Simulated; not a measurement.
**The substitutional impurity O_P in BP (F-43m) at charge −1**

Wanted: the geometry of O_P at charge −1 in BP (F-43m), and the states that it brings. We take a cell of 54 host atoms with 1 P taken out and 1 O put in.

Method: plane-wave PAW DFT, r2SCAN; relaxation and single points of a defect supercell at fixed charge in a uniform background.

### Step 1. The starting structure

The cell holds 54 atoms: 27 B, 26 P and 1 O. Its edges and angles: a = 9.623 Å, b = 9.623 Å, c = 9.623 Å, α = 60.0°, β = 60.0°, γ = 60.0°. It derives from BP (space group F-43m). Nearest the centre at fractional (0.250, 0.583, 0.583): O10 at 0.00 Å, B35 at 1.96 Å, B29 at 1.96 Å, B17 at 1.96 Å, B33 at 1.96 Å, P28 at 3.21 Å, P14 at 3.21 Å, P6 at 3.21 Å. The cell carries charge −1.

As a file:

```xyz
54
Lattice="0.0000 6.8046 6.8046 6.8046 0.0000 6.8046 6.8046 6.8046 0.0000" Properties=species:S:1:pos:R:3 pbc="T T T"
B     0.0000    0.0000    0.0000
P     3.4023    3.4023    3.4023
B     2.2682    2.2682    0.0000
P     5.6705    5.6705    3.4023
B     4.5364    4.5364    0.0000
P     7.9386    7.9386    3.4023
B     2.2682    0.0000    2.2682
P     5.6705    3.4023    5.6705
B     4.5364    2.2682    2.2682
O     7.9386    5.6705    5.6705
B     6.8046    4.5364    2.2682
P    10.2068    7.9386    5.6705
B     4.5364    0.0000    4.5364
P     7.9386    3.4023    7.9386
B     6.8046    2.2682    4.5364
P    10.2068    5.6705    7.9386
B     9.0727    4.5364    4.5364
P    12.4750    7.9386    7.9386
B     0.0000    2.2682    2.2682
P     3.4023    5.6705    5.6705
B     2.2682    4.5364    2.2682
P     5.6705    7.9386    5.6705
B     4.5364    6.8046    2.2682
P     7.9386   10.2068    5.6705
B     2.2682    2.2682    4.5364
P     5.6705    5.6705    7.9386
B     4.5364    4.5364    4.5364
P     7.9386    7.9386    7.9386
B     6.8046    6.8046    4.5364
P    10.2068   10.2068    7.9386
B     4.5364    2.2682    6.8046
P     7.9386    5.6705   10.2068
B     6.8046    4.5364    6.8046
P    10.2068    7.9386   10.2068
B     9.0727    6.8046    6.8046
P    12.4750   10.2068   10.2068
B     0.0000    4.5364    4.5364
P     3.4023    7.9386    7.9386
B     2.2682    6.8046    4.5364
P     5.6705   10.2068    7.9386
B     4.5364    9.0727    4.5364
P     7.9386   12.4750    7.9386
B     2.2682    4.5364    6.8046
P     5.6705    7.9386   10.2068
B     4.5364    6.8046    6.8046
P     7.9386   10.2068   10.2068
B     6.8046    9.0727    6.8046
P    10.2068   12.4750   10.2068
B     4.5364    4.5364    9.0727
P     7.9386    7.9386   12.4750
B     6.8046    6.8046    9.0727
P    10.2068   10.2068   12.4750
B     9.0727    9.0727    9.0727
P    12.4750   12.4750   12.4750
```

The host's dielectric constants go in as inputs: 9.31 for the electrons alone, 9.42 with the ions, computed on the host (DFPT, PBEsol, on the r2SCAN cell), and a cell off the functional's own equilibrium shifts the ionic part.

The cell's shortest repeat is 9.6 Å.

Spin is on, and the cell's moment is fixed at 2 μB.

### Step 2. Relaxing the atoms, r2SCAN

Each atom starts 0.05 Å or so off its site in a random direction: a symmetric start keeps its symmetry, and would miss off-centre moves and Jahn–Teller distortions. Forces are taken on a 2×2×2 shifted mesh. The cell holds 1 electron more than the neutral one, with a uniform background that keeps it neutral on the whole. The moment is locked at 2 μB to get this spin state; other moments, where tried, are runs of their own.

File qm1_M2.relax/input.yaml:

```yaml
crystal:
  lattice:
    - [0.0, 2.26818541, 2.26818541]
    - [2.26818541, 0.0, 2.26818541]
    - [2.26818541, 2.26818541, 0.0]
  atoms:
    - { symbol: B, position: [0.0, 0.0, 0.0] }
    - { symbol: P, position: [0.75, 0.75, 0.75] }
  supercell: [3, 3, 3]
  defects: [{ substitution: { at: 9, symbol: O } }]
total_charge: -1
basis:
  ecutwfc: 500
  xc_grid: 2
hamiltonian:
  xc: r2scan
  pseudopotentials: { kind: paw, paw: { folder: soft_1 } }
kpoints:
  mp_grid: { grid: [2, 2, 2], shift: [0.5, 0.5, 0.5] }
magnetization:
  spin_polarized: true
  initial_magnetization: 2
  spin_locking: { lock_magnetization: hard }
scf:
  occupations: { method: fixed }
  max_iter: 100
output:
  forces: true
  charged_corrections: { epsilon: 9.31, static_epsilon: 9.42 }
relax:
  f_tol: 0.02
  max_steps: 80
  random_displacement: { amplitude: 0.05, seed: 4668 }
checkpoint:
  write: "../qm1_M2.relax.run"
  compress: false
  write_wavefunctions: true
  write_every: 100000
```

On the command line:

```bash
$ dft run input.yaml --threads 4 --pin off --max-ram 7536MiB --backend cpu --events-out ev --progress --plain --runs-dir out
```

Numbers of over 12 decimals in the logs are rounded to 6 here.

Log:

```text
[... repeated set-up lines and file paths are left out, and long positions are rounded to six places ...]
Warning: This run holds its total moment fixed (magnetization.spin_locking.lock_magnetization: hard) and mixes its density by anderson or broyden (scf.mixing.algorithm, typed or taken by auto). [...]
Engine: dft, aarch64-unknown-linux-gnu
Pseudopotentials: kind: paw
Pseudopotential: B, paw, valence charge 3, recommended cutoff 500 eV (meta_gga), soft_1/B.paw
Pseudopotential: P, paw, valence charge 5, recommended cutoff 500 eV (meta_gga), soft_1/P.paw
Pseudopotential: O, paw, valence charge 6, recommended cutoff 500 eV (meta_gga), soft_1/O.paw
Functional definition: r2SCAN
  parameter k0 = 0.174
  parameter k1 = 0.065
  parameter a1 = 4.9479
  exchange = r2scan_x(k0 = k0, k1 = k1, a1 = a1)
  correlation = r2scan_c
Crystal: 54 atoms, lattice volume = 630.129 Å³
Basis set: ecut = 500 eV, 16049 PW (Γ), exchange–correlation on 144×144×144 points (8 copies of the dense FFT grid, shifted against one another)
Bands: 164, of which v1, the nominal top of the filled ones, is band 109 counted from 1 (108 counted from 0)
Symmetry: 1 space group operations
k-points: 4 of 8 (time reversal used)
Non-local potential: B, projectors of the file, l = 0: 2, l = 1: 2, l = 2: 1
Non-local potential: P, projectors of the file, l = 0: 2, l = 1: 2, l = 2: 1
Non-local potential: O, projectors of the file, l = 0: 2, l = 1: 2, l = 2: 1
PAW form: soft (Blöchl's): semilocal exchange-correlation on the pseudo side does not see the compensation charge
PAW frozen core: B, regenerated for the run's functional (the file was generated under x = pbe(κ = 0.804, μ = 0.219515), c = pbe(β = 0.066725))
PAW frozen core: P, regenerated for the run's functional (the file was generated under x = pbe(κ = 0.804, μ = 0.219515), c = pbe(β = 0.066725))
PAW frozen core: O, regenerated for the run's functional (the file was generated under x = pbe(κ = 0.804, μ = 0.219515), c = pbe(β = 0.066725))
PAW one-centre angular grid: B, 302 points (default); XC on 223 of its mesh's 2233 points in the sphere
PAW one-centre angular grid: P, 302 points (default); XC on 160 Gauss nodes
PAW one-centre angular grid: O, 302 points (default); XC on 160 Gauss nodes
Initial density: superposition of atomic densities (chi_scale 0.1, normalization cell, long waves kept (reshape's long-wave potential 0.61 eV rms))
Starting moments: Σ|m| = 2 μB on 54 of 54 sites
Initial wavefunctions: pseudopotential atomic-orbital guess
Functional: x = r2scan, c = r2scan; τ floored in thin density (d = 2e-4 eV/Å³)
SCF iter   1: F=—  HF=-24560.935020 eV  |F-HF|=—  |Δ(HF+E_count)|=         —  Δρ=5.38e-2 (↑5.29e-2 ↓5.38e-2)  dr2=1.04e2  dr2_τ=1.71e0  dr2_m=6.02e-3  M=2.000 μB ∫|m|=2.000 μB  β_m=1.20  ethr=3.10e-3  ⟨swp⟩=6.8  Hψ=5232  notcnv=0  defer=406
preconditioner: auto → Resta (q_TF=auto, 2.286 Å⁻¹)  ε∞=4.5  [insulator: Δε(μ)=0.113 eV  Ē_g=11.612 eV  n_scr=136 (ndim 8)  ℏωp=21.8 eV  f_vac=0.000  ε∞_Penn≈4.5]
spin=Collinear: Resta preconditioning applied to the charge; magnetization (m = ρ↑ − ρ↓) channel mixes plain (no charge-response kernel on spin).
SCF iter   2: F=—  HF=-24547.320995 eV  |F-HF|=—  |Δ(HF+E_count)|=    1.36e1  Δρ=2.98e-2 (↑2.97e-2 ↓2.98e-2)  dr2=2.44e1  dr2_τ=2.48e-1  dr2_m=8.69e-3  M=2.000 μB ∫|m|=2.011 μB  β_m=1.20  ethr=3.10e-3  ⟨swp⟩=4.8  Hψ=2909  notcnv=0  defer=414  κ⁻¹=1.0e0(r=1)
SCF iter   3: F=—  HF=-24544.569407 eV  |F-HF|=—  |Δ(HF+E_count)|=    2.75e0  Δρ=1.93e-2 (↑1.93e-2 ↓1.93e-2)  dr2=9.64e0  dr2_τ=3.68e-2  dr2_m=1.58e-3  M=2.000 μB ∫|m|=2.047 μB  β_m=1.20  ethr=3.10e-3  ⟨swp⟩=2.8  Hψ=2283  notcnv=0  defer=417  κ⁻¹=6.7e-2(r=2)
SCF iter   4: F=—  HF=-24543.332985 eV  |F-HF|=—  |Δ(HF+E_count)|=    1.24e0  Δρ=6.29e-3 (↑6.29e-3 ↓6.27e-3)  dr2=1.00e0  dr2_τ=3.29e-3  dr2_m=6.15e-4  M=2.000 μB ∫|m|=2.089 μB  β_m=1.20  ethr=3.10e-3  ⟨swp⟩=3.5  Hψ=1721  notcnv=0  defer=420  κ⁻¹=5.4e-3(r=3)
SCF iter   5: F=—  HF=-24543.302531 eV  |F-HF|=—  |Δ(HF+E_count)|=   3.05e-2  Δρ=3.16e-3 (↑3.16e-3 ↓3.13e-3)  dr2=2.90e-1  dr2_τ=6.87e-4  dr2_m=1.03e-4  M=2.000 μB ∫|m|=2.077 μB  β_m=1.20  ethr=4.61e-4  ⟨swp⟩=2.2  Hψ=1235  notcnv=0  defer=422  κ⁻¹=1.7e-3(r=4)
SCF iter   6: F=—  HF=-24543.295708 eV  |F-HF|=—  |Δ(HF+E_count)|=   6.82e-3  Δρ=8.52e-4 (↑8.52e-4 ↓8.39e-4)  dr2=1.43e-2  dr2_τ=2.88e-4  dr2_m=9.00e-5  M=2.000 μB ∫|m|=2.072 μB  β_m=1.20  ethr=1.33e-4  ⟨swp⟩=3.6  Hψ=2014  notcnv=0  defer=424  κ⁻¹=4.5e-5(r=5)
SCF iter   7: F=—  HF=-24543.296653 eV  |F-HF|=—  |Δ(HF+E_count)|=   9.45e-4  Δρ=6.38e-4 (↑6.30e-4 ↓6.38e-4)  dr2=6.12e-3  dr2_τ=1.05e-4  dr2_m=7.60e-6  M=2.000 μB ∫|m|=2.076 μB  β_m=1.20  ethr=6.54e-6  ⟨swp⟩=3.0  Hψ=1504  notcnv=0  defer=424  κ⁻¹=2.9e-5(r=6)
SCF iter   8: F=—  HF=-24543.299597 eV  |F-HF|=—  |Δ(HF+E_count)|=   2.94e-3  Δρ=1.85e-4 (↑1.67e-4 ↓1.85e-4)  dr2=5.18e-4  dr2_τ=8.39e-6  dr2_m=9.17e-6  M=2.000 μB ∫|m|=2.081 μB  β_m=1.20  ethr=2.81e-6  ⟨swp⟩=2.1  Hψ=2085  notcnv=0  defer=424  κ⁻¹=1.7e-6(r=7)
SCF iter   9: F=—  HF=-24543.299799 eV  |F-HF|=—  |Δ(HF+E_count)|=   2.02e-4  Δρ=1.02e-4 (↑1.02e-4 ↓1.00e-4)  dr2=1.62e-4  dr2_τ=1.59e-6  dr2_m=9.32e-7  M=2.000 μB ∫|m|=2.079 μB  β_m=1.20  ethr=2.37e-7  ⟨swp⟩=2.5  Hψ=1791  notcnv=0  defer=424  κ⁻¹=1.2e-6(r=8)
SCF iter  10: F=—  HF=-24543.299883 eV  |F-HF|=—  |Δ(HF+E_count)|=   8.37e-5  Δρ=2.15e-5 (↑2.08e-5 ↓2.15e-5)  dr2=6.87e-6  dr2_τ=1.67e-7  dr2_m=6.73e-7  M=2.000 μB ∫|m|=2.078 μB  β_m=1.20  ethr=4.59e-9  ⟨swp⟩=3.9  Hψ=4412  notcnv=0  κ⁻¹=7.4e-7(r=8)
SCF iter  11: F=—  HF=-24543.299885 eV  |F-HF|=—  |Δ(HF+E_count)|=   2.33e-6  Δρ=1.09e-5 (↑9.73e-6 ↓1.09e-5)  dr2=1.93e-6  dr2_τ=7.36e-8  dr2_m=5.22e-8  M=2.000 μB ∫|m|=2.078 μB  β_m=1.20  ethr=3.15e-9  ⟨swp⟩=4.5  Hψ=3354  notcnv=0  κ⁻¹=2.4e-7(r=8)
SCF iter  12: F=-24543.299885 eV  HF=-24543.299885 eV  |F-HF|=1.11e-7  |Δ(HF+E_count)|=   3.69e-7  Δρ=4.84e-6 (↑4.74e-6 ↓4.84e-6)  dr2=4.72e-7  dr2_τ=1.69e-8  dr2_m=1.06e-8  M=2.000 μB ∫|m|=2.078 μB  ethr=8.86e-10  ⟨swp⟩=3.6  Hψ=3092  notcnv=0
SCF 1 converged in 12 iterations: F = -24543.299885 eV  dr2 = 4.72e-7
  greatest PAW one-centre occupation: 0.905 electrons in one spin orbital (limit 2), on the O atom at site 9 (counted from 0), in its partial waves of l = 0
relax step   1: F+E_penalty+E_count = -24543.29988480 eV  Δ(F+E_penalty+E_count) = +0.000e0 eV  max|allowed force component| = 1.839e0 eV/Å  Δτ_max = 0.0000 Å  (12 SCF iters, dr2 threshold 1.00e-5 eV, accepted)
[... the SCF cycles and remarks between the steps are left out from here to the last step ...]
[...]
relax step  14: F+E_penalty+E_count = -24545.95271278 eV  Δ(F+E_penalty+E_count) = -7.320e-4 eV  max|allowed force component| = 7.902e-2 eV/Å  Δτ_max = 0.0144 Å  (7 SCF iters, dr2 threshold 7.43e-7 eV, accepted)
relax step  15: F+E_penalty+E_count = -24545.95383481 eV  Δ(F+E_penalty+E_count) = -1.122e-3 eV  max|allowed force component| = 5.706e-3 eV/Å  Δτ_max = 0.0067 Å  (5 SCF iters, dr2 threshold 3.28e-6 eV, accepted)
iter 1 solved again at ethr=3.01e-10 eV; its pass at ethr=3.10e-3 eV (dr2=6.57e-7 eV) is discarded
SCF iter   1: F=—  HF=-24545.953835 eV  |F-HF|=—  |Δ(HF+E_count)|=         —  Δρ=5.95e-6 (↑5.38e-6 ↓5.95e-6)  dr2=6.57e-7  dr2_τ=3.97e-9  dr2_m=1.29e-8  M=2.000 μB ∫|m|=2.270 μB  β_m=1.20  ethr=3.01e-10  ⟨swp⟩=1.0  Hψ=3088  notcnv=0  defer=422
SCF iter   2: F=—  HF=-24545.953835 eV  |F-HF|=—  |Δ(HF+E_count)|=   1.37e-7  Δρ=4.16e-6 (↑4.03e-6 ↓4.16e-6)  dr2=3.62e-7  dr2_τ=1.11e-9  dr2_m=1.03e-9  M=2.000 μB ∫|m|=2.270 μB  β_m=1.20  ethr=3.01e-10  ⟨swp⟩=2.2  Hψ=1254  notcnv=0  defer=422  κ⁻¹=1.0e0(r=1)
SCF iter   3: F=—  HF=-24545.953835 eV  |F-HF|=—  |Δ(HF+E_count)|=   1.06e-7  Δρ=1.68e-6 (↑1.68e-6 ↓1.63e-6)  dr2=5.62e-8  dr2_τ=3.72e-10  dr2_m=1.34e-9  M=2.000 μB ∫|m|=2.270 μB  β_m=1.20  ethr=4.59e-11  ⟨swp⟩=3.0  Hψ=3827  notcnv=0  κ⁻¹=5.2e-2(r=2)
SCF iter   4: F=-24545.953835 eV  HF=-24545.953835 eV  |F-HF|=1.11e-9  |Δ(HF+E_count)|=   2.65e-8  Δρ=5.56e-7 (↑5.52e-7 ↓5.56e-7)  dr2=7.49e-9  dr2_τ=7.30e-11  dr2_m=2.22e-10  M=2.000 μB ∫|m|=2.270 μB  ethr=2.58e-11  ⟨swp⟩=3.5  Hψ=3023  notcnv=0
SCF 16 converged in 4 iterations: F = -24545.953835 eV  dr2 = 7.49e-9
relax step  16: F+E_penalty+E_count = -24545.95383497 eV  Δ(F+E_penalty+E_count) = -1.574e-7 eV  max|allowed force component| = 5.640e-3 eV/Å  Δτ_max = 0.0000 Å  (4 SCF iters, accepted)
NSCF: frozen V_eff on 4 k-points
the band table was solved once a step of the walk had ended and its energy, with any forces and stress, was formed, with the checks that follow a solve (7841 applications of the Hamiltonian). They found nothing against the state; [...]
iter 1 solved again at ethr=3.46e-12 eV; its pass at ethr=3.10e-3 eV (dr2=7.54e-9 eV) is discarded
SCF iter   1: F=—  HF=-24545.953835 eV  |F-HF|=—  |Δ(HF+E_count)|=         —  Δρ=5.58e-7 (↑5.54e-7 ↓5.58e-7)  dr2=7.54e-9  dr2_τ=7.30e-11  dr2_m=2.23e-10  M=2.000 μB ∫|m|=2.270 μB  β_m=1.20  ethr=3.46e-12  ⟨swp⟩=1.0  Hψ=3656  notcnv=0
SCF iter   2: F=-24545.953835 eV  HF=-24545.953835 eV  |F-HF|=9.31e-10  |Δ(HF+E_count)|=   1.19e-9  Δρ=3.89e-7 (↑3.89e-7 ↓3.79e-7)  dr2=4.12e-9  dr2_τ=1.86e-11  dr2_m=1.09e-11  M=2.000 μB ∫|m|=2.270 μB  ethr=3.46e-12  ⟨swp⟩=2.5  Hψ=2231  notcnv=0
SCF 17 converged in 2 iterations: F = -24545.953835 eV  dr2 = 4.12e-9
NSCF: frozen V_eff on 4 k-points
the band table was solved once a step of the walk had ended and its energy, with any forces and stress, was formed, with the checks that follow a solve (4883 applications of the Hamiltonian). They found nothing against the state; [...]
SCF converged after 2 iterations
Stability not checked: this state was not tested for a lower state beside it, because the mixer in use, unlike msr1, does not test its closes by its own steps (another_mixer; see scf.mixing.algorithm and scf.lower_state_search)
Magnetization: 2.0000 μB (110.0000 up, 108.0000 down)
Absolute magnetization: 2.2759 μB (∫|ρ↑−ρ↓|, with the PAW one-centre terms)
Spin contamination: 0.0178 ħ² per cell (⟨S²⟩ above its minimum at these occupations)
Per-site moments (μB) at R_I (Å): [(0.00281499, 0.809589), (-0.00048956, 0.810949), (0.00216824, 0.804350), [... 51 left out ...]
Free energy (F): -24545.953835 eV
Harris-Foulkes:  -24545.953835 eV  (|F-HF|=9.31e-10)
Internal energy: -24545.953835 eV  (E = F + TS)
E sigma→0 (E₀):  -24545.953835 eV
Fermi energy:    10.208906 (↑ 10.208906, ↓ 8.770341) eV
--- Per-component energies (eV) ---
  E_band       = 457.424818
  E_kinetic    = 3372.211785
  E_local      = -2120.591216  (includes V_loc(G=0)·N_el)
  E_nonlocal   = 1073.771667
  E_hartree    = 649.378395
  E_xc         = -2750.605203
  E_vxc        = -2990.177724  (∫ρ·V_xc dr)
  E_paw        = -17031.765343  (= ΣΔE_a)
  E_vpaw       = -314.546637  (= ΣTr[D̂ρ^β])
  E_aug_tail   = 0.000282  (compensation charges beyond the density's cutoff)
  E_vtau       = 138.000228  (kinetic-family band-sum trace: ∫τ·v_τ [+ j·A + Jᵃ·Aᵃ] dr)
  E_ewald      = -7735.462423
  E_core_change = -2.891780  (= ΣΔE_core)
  E_smearing   = -0.000000  (= −TS)
  E_closure    = -0.000000  (closes the sum)
  E_deformation_potential = -16.017034  (in the stress; not in F)
  Σ components = -24545.953835   (vs F -24545.953835, Δ=0.00e0)
--- Forces (eV/Å), atoms counted from 1 ---
  atom   1  B     -0.00151166     0.00067863     0.00033032
  atom   2  P      0.00138736     0.00141364    -0.00036344
  [... 5 atoms left out ...]
  atom   8  P     -0.00037854    -0.00229587     0.00448619
  [... 1 atom left out ...]
  atom  10  O      0.00017109     0.00079867     0.00029624
  [... 3 atoms left out ...]
  atom  14  P     -0.00309753    -0.00102998     0.00066445
  [... 1 atom left out ...]
  atom  16  P      0.00066566     0.00173048    -0.00351667
  atom  17  B     -0.00049645    -0.00068877     0.00220772
  [... 4 atoms left out ...]
  atom  22  P      0.00064114     0.00140169    -0.00143347
  [... 3 atoms left out ...]
  atom  26  P      0.00050951     0.00339990    -0.00036556
  [... 2 atoms left out ...]
  atom  29  B     -0.00032609    -0.00072762     0.00170004
  [... 3 atoms left out ...]
  atom  33  B      0.00046154     0.00094240    -0.00123068
  [... 1 atom left out ...]
  atom  35  B     -0.00226666    -0.00203309     0.00036770
  [... 19 atoms left out ...]
  max |Σ_I F_I| component: 1.19e-3 eV/Å
--- Charged-cell corrections in eV (Makov–Payne, q = -1.000 e, ε = 9.420) ---
  F (periodic)     = -24545.953835  (uncorrected; the corrections below are reported, never added to it)
  E_corr1          = +0.257494  (monopole, q²α_M/2εL)
  F Makov-Payne    = -24545.696341  (F + E_corr1; no measured alignment; for a localised charge, not one spread in a band: unchecked)
  no potential alignment in this run, which stands beside a crystal: run the host's input off dft write-host-input, and read the two finished runs by dft place-levels (neither reads a slab, a wire or a sheet, whose cell leaves a vacuum)
--- Band table (eV; the first three rows and the last of 8) ---
  k-point 0 ↑: bands = ["-12.6106", "-7.0843", "-6.0741", "-5.4653", [... 156 left out ...] "15.6278", "15.6470", "16.1017", "16.2202"]
  k-point 1 ↑: bands = ["-12.6106", "-6.7576", "-6.4250", "-6.0705", [... 156 left out ...] "15.4130", "15.5057", "15.5902", "15.6658"]
  [... further k-points left out ...]
--- Relaxed structure (16 steps of the walk, 15 accepted, 0 SCFs on fresh bases) ---
  F+E_penalty+E_count = -24545.95383497 eV   max|allowed force component| = 5.640e-3 eV/Å
  atoms:
    - { symbol: B, position: [0.000999, 0.000286, -0.001380] }
    - { symbol: P, position: [0.250616, 0.249312, 0.250681] }
    [... 5 atoms left out ...]
    - { symbol: P, position: [0.247110, 0.583577, 0.251650] }
    [... 1 atom left out ...]
    - { symbol: O, position: [0.208282, 0.625742, 0.540301] }
    [... 3 atoms left out ...]
    - { symbol: P, position: [0.246971, 0.917744, 0.251636] }
    [... 1 atom left out ...]
    - { symbol: P, position: [0.252259, 0.914255, 0.584269] }
    - { symbol: B, position: [0.027264, 0.668736, 0.635309] }
    [... 4 atoms left out ...]
    - { symbol: P, position: [0.585023, 0.247687, 0.584853] }
    [... 3 atoms left out ...]
    - { symbol: P, position: [0.572392, 0.583562, 0.260618] }
    [... 2 atoms left out ...]
    - { symbol: B, position: [0.346404, 0.300301, 0.678424] }
    [... 3 atoms left out ...]
    - { symbol: B, position: [0.303275, 0.668754, 0.359280] }
    [... 1 atom left out ...]
    - { symbol: B, position: [0.346522, 0.674955, 0.678546] }
    [... 19 atoms left out ...]
```

Run time: 15 min. Hardware: 4 threads of Arm Neoverse V1, shared host; peak memory 3.6 GiB.

Step by step:

```
step  energy less that of the first step (eV)  largest force component (eV/Å)
   1                                   0.0000                          1.8389
   2                                  -1.0913                          0.7757
   3                                  -1.3798                          0.1982
   4                                  -1.3962                          0.2241
   5                                  -1.4247                          0.3706
   6                                  -1.5084                          0.6141
   7                                  -1.8298                          0.6736
   8                                  -1.9530                          0.8174
   9                                  -2.3171                          1.3774
  10                                  -2.5078                          1.5193
  11                                  -1.2753                          8.1951
  12                                  -2.6495                          0.1236
  13                                  -2.6521                          0.1091
  14                                  -2.6528                          0.0790
  15                                  -2.6539                          0.0057
  16                                  -2.6539                          0.0056
```

Relaxation step 11 was tried and not accepted.

The atoms that moved most (Å, from the sites as typed, ahead of the random displacement, the mean shift of all atoms taken out):

| atom | dx | dy | dz | length |
| --- | --- | --- | --- | --- |
| O10 | 0.000 | -0.575 | 0.000 | 0.575 |
| B33 | 0.195 | -0.026 | -0.195 | 0.277 |
| B17 | -0.195 | -0.026 | 0.195 | 0.277 |
| B35 | 0.141 | 0.172 | 0.141 | 0.264 |
| B29 | -0.141 | 0.170 | -0.141 | 0.262 |
| P26 | 0.078 | -0.001 | -0.078 | 0.110 |
| P48 | -0.078 | -0.001 | 0.078 | 0.110 |
| B3 | 0.019 | -0.035 | 0.019 | 0.044 |

The largest force component ends at 0.0056 eV/Å, within the tolerance of 0.02 eV/Å. The energy fell by 2.65 eV, counted from the randomly displaced start.

Neighbours of O10 at the end:

| atom | distance (Å) |
| --- | --- |
| B33 | 1.451 |
| B17 | 1.451 |
| B29 | 2.604 |
| B35 | 2.606 |
| P52 | 2.821 |
| P14 | 2.821 |
| P46 | 2.821 |
| P8 | 2.821 |

Among the atoms that came to bonding distance: B17–O10 1.45 Å (from 1.96); B33–O10 1.45 Å (from 1.96).

(Part 1 of 2 ends here.)

[Logs are printed without paths, hosts, clocks, repeated set-up lines and the standing remarks that a program may print on its own settings, such as how far it seeks lower states.]

[Hosts, paths, dates, database ids (printed as entryN), source tags and the programs' standing remarks are cut or masked in the printed files.]

[A defect's name tells the site on which it was built; relaxed atoms can leave that site.]

[For some hosts the program warned that the k-mesh of the response run may be too coarse for force constants and the static dielectric constant; such warnings are not shown here.]
